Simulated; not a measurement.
# The (110) face of bcc Ba (4-atom slab): surface electronic structure

Wanted: the bands by layer, the work function or ionisation potential, and valence spectra of the (110) face of bcc Ba (4-atom slab). Spin–orbit coupling is left out of the bands unless a step names it.

Program: an electronic-structure code. Level of theory: DFT, PBEsol, plane-wave PAW, default files, scalar-relativistic. Results are calculated unless marked as measured.

**1. Set-up**

The cell holds 4 atoms: 4 Ba. Its edges and angles: a = 4.341 Å, b = 7.089 Å, c = 26.634 Å, α = 90.0°, β = 90.0°, γ = 144.7°. It derives from Ba. How the cell was made: stoichiometric; both faces alike. Regions: L1, 1 atom (1 Ba); L2, 1 atom (1 Ba); L3, 1 atom (1 Ba); rest, 1 atom (1 Ba). Vacuum lies along c.

**2. Relaxing the atoms**

Levels and vacuum steps follow bond lengths, so the atoms are relaxed first. 2 atoms are held to stand for the bulk.

Contents of input.yaml:

```yaml
crystal:
  lattice:
    - [4.3413853492, 0.0, 0.0]
    - [-5.7885137989, 4.0930973602, 0.0]
    - [0.0, 0.0, 26.6341788823]
  atoms:
    - { symbol: Ba, position: [0.0, 0.0, 0.699634067] }
    - { symbol: Ba, position: [0.0, 0.5, 0.566544689] }
    - { symbol: Ba, position: [0.0, 0.0, 0.433455311] }
    - { symbol: Ba, position: [0.0, 0.5, 0.300365933] }
kpoints:
  mp_grid: { grid: [12, 12, 1] }
scf:
  occupations: { method: fermi_dirac, width: 0.05 }
  n_extra_bands: 8
hamiltonian:
  xc: pbesol
  pseudopotentials: { kind: paw }
output:
  forces: true
  write_potential: true
  volumetric_format: []
relax:
  f_tol: 0.03
  max_steps: 45
  constraints: [{ sites: [1, 2] }]
```

Started as:

```sh
> dft run input.yaml --threads 4 --pin off --max-ram 10240MiB --backend cpu --events-out ev --progress --plain --runs-dir out
```

Numbers of over 12 decimals in the logs are rounded to 6 here.

The log of the run:

```text
scf.n_extra_bands = 8 over 20 filled bands (N_el = 40.0): the run solves 28 bands
Engine: dft, x86_64-unknown-linux-gnu
Pseudopotentials: kind: paw
Pseudopotential: Ba, paw, valence charge 10, recommended cutoff 420 eV (normal), Ba.paw
Functional definition: PBEsol
  exchange = pbesol_x
  correlation = pbesol_c
Crystal: 4 atoms, lattice volume = 473.282 Å³
Basis set: ecut = 420 eV, 9283 PW (Γ), exchange–correlation on 60×96×360 points (8 copies of the dense FFT grid, shifted against one another)
Bands: 28, of which v1, the nominal top of the filled ones, is band 20 counted from 1 (19 counted from 0)
Symmetry: 8 space group operations
Space group: Cmme (ITA 67), of the structure as read, at distance tolerance 7.8e-5 Å
k-points: 43 of 144
Non-local potential: Ba, projectors of the file, l = 0: 3, l = 1: 2, l = 2: 2, l = 3: 2
PAW form: soft (Blöchl's): semilocal exchange-correlation on the pseudo side does not see the compensation charge
PAW frozen core: Ba, regenerated for the run's functional, and the local potential with it (the file was generated under x = pbe(κ = 0.804, μ = 0.219515), c = pbe(β = 0.066725))
PAW one-centre angular grid: Ba, 194 points (default); XC on 64 Gauss nodes
Initial density: superposition of atomic densities (neutral atoms: chi_scale 0, normalization atom), corrected by the library's trained network
Initial wavefunctions: pseudopotential atomic-orbital guess
Functional: x = pbesol(κ = 0.804, μ = 0.123457), c = pbesol(β = 0.046)
SCF iter   1: F=—  HF=-23449.624274 eV  |F-HF|=—  |Δ(HF+E_count)|=         —  Δρ=1.36e-3  dr2=1.61e-2  ethr=1.77e-3  ⟨swp⟩=13.9  Hψ=9299  notcnv=0
preconditioner: auto → LDOS  [metal: Δε(μ)=0.023 eV  Ē_g=1.532 eV  σ=0.050 eV  W_gap=0.11  n_scr=56 (ndim 8)  ℏωp=4.8 eV  f_vac=0.398  D(μ)=5.40/eV (n_scr^D=12)  β→1.0]
SCF iter   2: F=—  HF=-23449.625413 eV  |F-HF|=—  |Δ(HF+E_count)|=   1.14e-3  Δρ=4.29e-4  dr2=6.53e-3  ethr=4.03e-5  ⟨swp⟩=2.7  Hψ=2546  notcnv=0
SCF iter   3: F=—  HF=-23449.625477 eV  |F-HF|=—  |Δ(HF+E_count)|=   6.39e-5  Δρ=2.13e-4  dr2=2.70e-3  ethr=1.63e-5  ⟨swp⟩=2.2  Hψ=1578  notcnv=0
SCF iter   4: F=—  HF=-23449.625355 eV  |F-HF|=—  |Δ(HF+E_count)|=   1.22e-4  Δρ=5.32e-5  dr2=3.70e-5  ethr=6.74e-6  ⟨swp⟩=1.1  Hψ=1210  notcnv=0
iter 5 did not close the SCF: its close was put off for the readings that it lacked (scf_convergence_deferred on its scf_iter line)
SCF iter   5: F=-23449.625364 eV  HF=-23449.625364 eV  |F-HF|=2.53e-7  |Δ(HF+E_count)|=   9.32e-6  Δρ=1.69e-5  dr2=2.07e-6  ethr=9.24e-8  ⟨swp⟩=2.3  Hψ=1987  notcnv=0
SCF iter   6: F=-23449.625365 eV  HF=-23449.625365 eV  |F-HF|=1.03e-7  |Δ(HF+E_count)|=   4.10e-7  Δρ=4.53e-6  dr2=2.78e-7  ethr=5.18e-9  ⟨swp⟩=10.9  Hψ=10045  notcnv=0
SCF 1 converged in 6 iterations: F = -23449.625365 eV  dr2 = 2.78e-7
  greatest PAW one-centre occupation: 0.959 electrons in one spin orbital (limit 2), on the Ba atom at site 3 (counted from 0), in its partial waves of l = 0
relax step   1: F+E_penalty+E_count = -23449.62536452 eV  Δ(F+E_penalty+E_count) = +0.000e0 eV  max|allowed force component| = 1.339e-1 eV/Å  Δτ_max = 0.0000 Å  (6 SCF iters, dr2 threshold 2.25e-5 eV, accepted)
Initial density: handed on by an earlier stage of this run
Initial wavefunctions: those handed on with the density
iter 1 solved again at ethr=1.74e-4 eV; its pass at ethr=3.10e-3 eV (dr2=6.94e-2 eV) is discarded
SCF iter   1: F=—  HF=-23449.645797 eV  |F-HF|=—  |Δ(HF+E_count)|=         —  Δρ=9.00e-4  dr2=6.82e-2  ethr=1.74e-4  ⟨swp⟩=1.2  Hψ=5641  notcnv=0
preconditioner: auto → LDOS  [metal: Δε(μ)=0.040 eV  Ē_g=1.543 eV  σ=0.050 eV  W_gap=0.19  n_scr=56 (ndim 8)  ℏωp=4.8 eV  f_vac=0.410  D(μ)=5.23/eV (n_scr^D=10)  β→1.0]
SCF iter   2: F=—  HF=-23449.640848 eV  |F-HF|=—  |Δ(HF+E_count)|=   4.95e-3  Δρ=3.18e-4  dr2=4.25e-3  ethr=1.70e-4  ⟨swp⟩=2.3  Hψ=1453  notcnv=0
SCF iter   3: F=—  HF=-23449.640954 eV  |F-HF|=—  |Δ(HF+E_count)|=   1.06e-4  Δρ=1.09e-4  dr2=3.40e-4  ethr=1.06e-5  ⟨swp⟩=2.0  Hψ=1754  notcnv=0
SCF iter   4: F=—  HF=-23449.640907 eV  |F-HF|=—  |Δ(HF+E_count)|=   4.66e-5  Δρ=3.38e-5  dr2=2.79e-5  ethr=8.51e-7  ⟨swp⟩=2.0  Hψ=1749  notcnv=0
SCF iter   5: F=—  HF=-23449.640911 eV  |F-HF|=—  |Δ(HF+E_count)|=   3.97e-6  Δρ=1.44e-5  dr2=3.34e-6  ethr=6.97e-8  ⟨swp⟩=2.5  Hψ=1784  notcnv=0
SCF iter   6: F=-23449.640911 eV  HF=-23449.640911 eV  |F-HF|=4.10e-7  |Δ(HF+E_count)|=   4.18e-7  Δρ=4.79e-6  dr2=6.02e-7  ethr=2.80e-9  ⟨swp⟩=11.1  Hψ=9042  notcnv=0
SCF 2 converged in 6 iterations: F = -23449.640911 eV  dr2 = 6.02e-7
  greatest PAW one-centre occupation: 0.960 electrons in one spin orbital (limit 2), on the Ba atom at site 3 (counted from 0), in its partial waves of l = 0
relax step   2: F+E_penalty+E_count = -23449.64091104 eV  Δ(F+E_penalty+E_count) = -1.555e-2 eV  max|allowed force component| = 8.694e-2 eV/Å  Δτ_max = 0.0702 Å  (6 SCF iters, dr2 threshold 1.12e-6 eV, accepted)
iter 1 solved again at ethr=5.19e-4 eV; its pass at ethr=3.10e-3 eV (dr2=2.07e-1 eV) is discarded
SCF iter   1: F=—  HF=-23449.666100 eV  |F-HF|=—  |Δ(HF+E_count)|=         —  Δρ=1.62e-3  dr2=2.04e-1  ethr=5.19e-4  ⟨swp⟩=1.0  Hψ=5784  notcnv=0
preconditioner: auto → LDOS  [metal: Δε(μ)=0.009 eV  Ē_g=1.558 eV  σ=0.050 eV  W_gap=0.04  n_scr=56 (ndim 8)  ℏωp=4.8 eV  f_vac=0.422  D(μ)=5.09/eV (n_scr^D=10)  β→1.0]
SCF iter   2: F=—  HF=-23449.650420 eV  |F-HF|=—  |Δ(HF+E_count)|=   1.57e-2  Δρ=5.67e-4  dr2=1.30e-2  ethr=5.11e-4  ⟨swp⟩=2.7  Hψ=1650  notcnv=0
SCF iter   3: F=—  HF=-23449.650833 eV  |F-HF|=—  |Δ(HF+E_count)|=   4.13e-4  Δρ=1.99e-4  dr2=1.19e-3  ethr=3.26e-5  ⟨swp⟩=2.0  Hψ=2034  notcnv=0
SCF iter   4: F=—  HF=-23449.650804 eV  |F-HF|=—  |Δ(HF+E_count)|=   2.85e-5  Δρ=6.50e-5  dr2=9.92e-5  ethr=2.97e-6  ⟨swp⟩=2.1  Hψ=1737  notcnv=0
SCF iter   5: F=—  HF=-23449.650785 eV  |F-HF|=—  |Δ(HF+E_count)|=   1.95e-5  Δρ=2.96e-5  dr2=1.33e-5  ethr=2.48e-7  ⟨swp⟩=2.7  Hψ=1979  notcnv=0
SCF iter   6: F=—  HF=-23449.650786 eV  |F-HF|=—  |Δ(HF+E_count)|=   1.15e-6  Δρ=8.96e-6  dr2=1.95e-6  ethr=3.31e-8  ⟨swp⟩=2.0  Hψ=1656  notcnv=0
SCF iter   7: F=-23449.650786 eV  HF=-23449.650786 eV  |F-HF|=1.42e-8  |Δ(HF+E_count)|=   7.14e-8  Δρ=2.79e-6  dr2=7.41e-8  ethr=2.50e-10  ⟨swp⟩=8.7  Hψ=9119  notcnv=0
SCF 3 converged in 7 iterations: F = -23449.650786 eV  dr2 = 7.41e-8
relax step   3: F+E_penalty+E_count = -23449.65078596 eV  Δ(F+E_penalty+E_count) = -9.875e-3 eV  max|allowed force component| = 1.291e-2 eV/Å  Δτ_max = 0.1286 Å  (7 SCF iters, accepted)
NSCF: frozen V_eff on 43 k-points
the search or the solves at the SCF's close seem to have found levels that the self-consistency loop had missed (the run counts 3). By its estimate they hold under 1e-12 electrons; where the run keeps them, the occupations were computed again with them
WARN: The output density's exchange-correlation potential varies sharply where the density is thin. Do not read a vacuum level from v_tot or v_xc, or from such a field of the output density. On a cell that repeats whose density bears no net charge and no dipole along the vacuum's axis use v_es (v_loc + v_h of the components); under efield.dipole_correction with no amplitude use v_es + v_field, which holds any externa [...]
SCF converged after 7 iterations
Free energy (F): -23449.650786 eV
Harris-Foulkes:  -23449.650786 eV  (|F-HF|=1.42e-8)
Internal energy: -23449.606385 eV  (E = F + TS)
E sigma→0 (E₀):  -23449.628586 eV
Entropy (-TS):   -0.044401 eV (-11.100 meV/atom)
Fermi energy:    2.004395 eV
--- Per-component energies (eV) ---
  E_band       = -495.431024
  E_kinetic    = 665.168987
  E_local      = -10413.926504  (includes V_loc(G=0)·N_el)
  E_nonlocal   = 233.869020
  E_hartree    = 4849.604052
  E_xc         = -659.403932
  E_vxc        = -531.862882  (∫ρ·V_xc dr)
  E_paw        = -20561.927580  (= ΣΔE_a)
  E_vpaw       = -147.887411  (= ΣTr[D̂ρ^β])
  E_aug_tail   = -0.000008  (compensation charges beyond the density's cutoff)
  E_ewald      = 2436.403847
  E_core_change = 0.605733  (= ΣΔE_core)
  E_smearing   = -0.044401  (= −TS)
  E_closure    = -0.000000  (closes the sum)
  Σ components = -23449.650786   (vs F -23449.650786, Δ=0.00e0)
--- Forces (eV/Å), atoms counted from 1 ---
  atom   1  Ba     0.00000000     0.00000000     0.01291081
  atom   2  Ba     0.00000000     0.00000000    -0.08264595
  atom   3  Ba     0.00000000     0.00000000     0.08264595
  atom   4  Ba    -0.00000000     0.00000000    -0.01291081
  max |Σ_I F_I| component: 0.00e0 eV/Å
--- Band table (eV; the first three rows and the last of 43) ---
  k-point 0: bands = [... 16 lower, -0.6033, -0.1589, 0.4983, 0.9807, 2.4438, 2.4478, 2.6612, 2.7984, ... 4 higher]
  k-point 1: bands = [... 16 lower, -0.5061, -0.0664, 0.5871, 1.0769, 2.4605, 2.4657, 2.6626, 2.7879, ... 4 higher]
  k-point 2: bands = [... 16 lower, -0.2299, 0.1903, 0.8239, 1.3372, 2.4560, 2.5136, 2.6546, 2.7131, ... 4 higher]
  k-point 42: bands = [... 16 lower, 1.2238, 1.4700, 1.5709, 1.6091, 1.6745, 1.9193, 2.5947, 2.7669, ... 4 higher]
--- Relaxed structure (3 steps of the walk, 3 accepted, 0 SCFs on fresh bases) ---
  F+E_penalty+E_count = -23449.65078596 eV   max|allowed force component| = 1.291e-2 eV/Å
  atoms:
    - { symbol: Ba, position: [0.0, 0.0, 0.692168] }
    - { symbol: Ba, position: [1.1102230246251565e-16, 0.500000, 0.566545] }
    - { symbol: Ba, position: [0.0, 0.0, 0.433455] }
    - { symbol: Ba, position: [1.1102230246251565e-16, 0.500000, 0.307832] }
```

Run time: 21 s. Hardware: 4 threads of Intel Xeon Platinum 8488C (Sapphire Rapids), shared host; peak memory 1.2 GiB; 82 s of CPU time.

Step by step:

| step | energy less that of the first step (eV) | largest force component (eV/Å) |
| --- | --- | --- |
| 1 | 0.0000 | 0.1339 |
| 2 | -0.0155 | 0.0869 |
| 3 | -0.0254 | 0.0129 |

Forces are held to the 8 operations that the run works with; a distortion that breaks them can't arise in this run.

The atoms that moved most (Å):

| atom | dx | dy | dz | length |
| --- | --- | --- | --- | --- |
| Ba4 | 0.000 | 0.000 | 0.199 | 0.199 |
| Ba1 | 0.000 | 0.000 | -0.199 | 0.199 |

Final coordinates:

```xyz
4
Lattice="4.3414 0.0000 0.0000 -5.7885 4.0931 0.0000 0.0000 0.0000 26.6342" Properties=species:S:1:pos:R:3
Ba    0.0000    0.0000   18.4353
Ba   -2.8943    2.0465   15.0895
Ba    0.0000    0.0000   11.5447
Ba   -2.8943    2.0465    8.1989
```

Numbers from this step:

```yaml
free_energy: -23449.6508 eV
energy_at_zero_smearing: -23449.6286 eV
smearing_term_ts: 0.04440 eV
fermi_energy: 2.004 eV
symmetry_operations: 8
work_function_upper_face: 2.434 eV
work_function_lower_face: 2.434 eV
```

The relaxation ends 6.4 meV an atom lower, with a largest force component of 0.013 eV/Å on the free atoms.

**3. Layer-resolved bands, DOS and potential**

This is the main run. States are solved along the surface zone's path and weighed by where they lie along the normal, since photoemission sees the top layers.

Contents of input.yaml:

```yaml
crystal:
  lattice:
    - [4.3413853492, 0.0, 0.0]
    - [-5.7885137989, 4.0930973602, 0.0]
    - [0.0, 0.0, 26.6341788823]
  atoms:
    - { symbol: Ba, position: [0.0, 0.0, 0.6921679669] }
    - { symbol: Ba, position: [0.0, 0.5, 0.566544689] }
    - { symbol: Ba, position: [0.0, 0.0, 0.433455311] }
    - { symbol: Ba, position: [0.0, 0.5, 0.3078320331] }
kpoints:
  mp_grid: { grid: [14, 14, 1] }
scf:
  occupations: { method: fermi_dirac, width: 0.05 }
  n_extra_bands: 14
hamiltonian:
  xc: pbesol
  pseudopotentials: { kind: paw }
output:
  forces: true
  write_potential: true
  volumetric_format: []
  efg: { contact_densities: true }
  dos:
    projected: true
    de: 0.05
    e_range: [-30, 12]
    method: { smearing: { sigma: 0.15, scheme: gaussian } }
  eigenstates:
    kpoints:
      - [0.5, 0.0, 0.0]
      - [0.45833333, 0.0, 0.0]
      - [0.41666667, 0.0, 0.0]
      - [0.375, 0.0, 0.0]
      - [0.33333333, 0.0, 0.0]
      - [0.29166667, 0.0, 0.0]
      # [... 32 more points ...]
      - [0.05, 0.05, 0.0]
      - [0.025, 0.025, 0.0]
    e_range: [-8.0, 4.0]
    unfold:
      supercell_matrix: [[1, 0, 0], [0, 1, 0], [0, 0, 1]]
      layers:
        axis: 3
        edges: [0.157649, 0.370644, 0.437188, 0.562812, 0.629356, 0.842351]
```

The log of the run:

```text
[...]
Ba: output.efg is read without spin–orbit coupling, which moves field gradients at and beside such atoms by some per cent and up to a factor of two; PAW files take it under magnetization.noncollinear and magnetization.spin_orbit
[...]
Crystal: 4 atoms, lattice volume = 473.282 Å³
Basis set: ecut = 420 eV, 9283 PW (Γ), exchange–correlation on 60×96×360 points (8 copies of the dense FFT grid, shifted against one another)
Bands: 34, of which v1, the nominal top of the filled ones, is band 20 counted from 1 (19 counted from 0)
Symmetry: 8 space group operations
[...]
k-points: 57 of 196
[...]
SCF iter   1: F=—  HF=-23449.649897 eV  |F-HF|=—  |Δ(HF+E_count)|=         —  Δρ=1.34e-3  dr2=1.52e-2  ethr=1.77e-3  ⟨swp⟩=15.2  Hψ=15172  notcnv=0  defer=18
[...]
SCF iter   7: F=-23449.651493 eV  HF=-23449.651493 eV  |F-HF|=4.90e-8  |Δ(HF+E_count)|=   3.75e-8  Δρ=1.63e-6  dr2=6.31e-8  ethr=2.50e-10  ⟨swp⟩=18.3  Hψ=14986  notcnv=0
SCF 1 converged in 7 iterations: F = -23449.651493 eV  dr2 = 6.31e-8
[...]
NSCF: frozen V_eff on 40 k-points
[...]
SCF converged after 7 iterations
Free energy (F): -23449.651493 eV
[...]
Internal energy: -23449.608467 eV  (E = F + TS)
E sigma→0 (E₀):  -23449.629980 eV
Entropy (-TS):   -0.043027 eV (-10.757 meV/atom)
Fermi energy:    2.002614 eV
[...]
--- Forces (eV/Å), atoms counted from 1 ---
  atom   1  Ba     0.00000000     0.00000000     0.01353292
  atom   2  Ba    -0.00000000     0.00000000    -0.08336476
  atom   3  Ba    -0.00000000     0.00000000     0.08336476
  atom   4  Ba     0.00000000     0.00000000    -0.01353292
  max |Σ_I F_I| component: 5.20e-18 eV/Å
--- PAW observables at the nuclei: V_zz in 10²¹ V/m², potentials from the cell's mean, atoms counted from 1 ---
  atom   1  Ba V_zz =    +5.159775   η = 0.1432   by run symmetry: allowed
            electrostatic potential = -9613.783582 V   contact ρ = 2062692.297226 e/Å³
  atom   2  Ba V_zz =    +1.165288   η = 0.9258   by run symmetry: allowed
            electrostatic potential = -9614.199776 V   contact ρ = 2062689.352713 e/Å³
  atom   3  Ba V_zz =    +1.165288   η = 0.9258   by run symmetry: allowed
            electrostatic potential = -9614.199776 V   contact ρ = 2062689.352713 e/Å³
  atom   4  Ba V_zz =    +5.159775   η = 0.1432   by run symmetry: allowed
            electrostatic potential = -9613.783582 V   contact ρ = 2062692.297226 e/Å³
--- Band table (eV; the first three rows and the last of 57) ---
  k-point 0: bands = [... 16 lower, -0.6044, -0.1594, 0.4976, 0.9795, 2.4438, 2.4478, 2.6603, 2.7978, ... 10 higher]
  k-point 1: bands = [... 16 lower, -0.5327, -0.0911, 0.5633, 1.0506, 2.4579, 2.4602, 2.6618, 2.7911, ... 10 higher]
  k-point 2: bands = [... 16 lower, -0.3261, 0.1025, 0.7447, 1.2490, 2.4640, 2.4992, 2.6574, 2.7434, ... 10 higher]
  k-point 56: bands = [... 16 lower, 1.2226, 1.4693, 1.5701, 1.6078, 1.6736, 1.9187, 2.5939, 2.7657, ... 10 higher]
```

It took 19 s on 4 threads; peak memory 1.4 GiB.

Numbers from this step:

| Quantity | Value |
| --- | --- |
| free energy | -23449.6515 eV |
| energy at zero smearing | -23449.6300 eV |
| smearing term TS | 0.04303 eV |
| Fermi energy | 2.003 eV |
| zero of energy | Fermi level |
| share of occupied states in no projected shell | 0.0604 of the occupied states in the window |
| DOS at the Fermi level | 5.253 states/eV/cell |
| work function, upper face | 2.437 eV |
| work function, lower face | 2.437 eV |

A(k,E), total over k along the path and E. Zero: Fermi level.

Ten even steps from '_' (0.0 eV⁻¹) to '@' (9.6 eV⁻¹), each cell a mean:
```
--::..__::==--====--------------==++==::::::----====--------
====::::----==++++--..........==--::--::::::--==++++==......
::--==++==++++====**********++========++++++++++====++******
--==**@@@@%%******##%%%%%%%%%%==----==##@@@@%%##******%%%%%%
::==%%**==::................--**====**++--::::..............
####==--::..______..::::::::----==++++++==::..________::::::
--..__..::..........::==++++==::::::::__::::..........::--++
________............::..______......______::..........::::__
__________::......::..______________________::........::____
__________..::::::..__________________________::::::::______
____________......____________________________......________
____________________________________________________________
____________________________________________________________
____________________________________________________________
____________________________________________________________
____________________________________________________________
____________________________________________________________
____________________________________________________________
____________________________________________________________
____________________________________________________________
____________________________________________________________
____________________________________________________________
```
Columns: k along the path (Å⁻¹) from 0 to 4.72 (not evenly spaced); rows upwards: E (eV) from -7.7 to 2.13.

A(k,E), top over k along the path and E. Zero: Fermi level.

Ten even steps from '0' (0.00 eV⁻¹) to '9' (2.58 eV⁻¹), each cell a mean:
```
431134333455455455422343333454
663233344311111433333333443211
347754434445654445566444334456
246899888898788433479999888998
236542222222124754753321221221
663221000122233344444210000122
310121101124443222101221001234
000012211221000110000122112220
000002111210000000000021112100
000000222100000000000002221000
000000111000000000000000110000
000000000000000000000000000000
000000000000000000000000000000
000000000000000000000000000000
000000000000000000000000000000
000000000000000000000000000000
000000000000000000000000000000
000000000000000000000000000000
000000000000000000000000000000
000000000000000000000000000000
000000000000000000000000000000
000000000000000000000000000000
```
Columns: k along the path (Å⁻¹) from 0 to 4.72 (not evenly spaced); rows upwards: E (eV) from -7.7 to 2.13.

(Part 1 of 2 ends here.)

[Logs are printed without paths, hosts, clocks, repeated set-up lines and the standing remarks that a program may print on its own settings, such as how far it seeks lower states.]

[Hosts, paths, dates, database ids (printed as entryN), source tags and the programs' standing remarks are cut or masked in the printed files.]

[Maps of the electrostatic potential energy from the program leave out the sawtooth potential of an applied field or a dipole correction, so their vacuum need not be flat; work functions include it.]
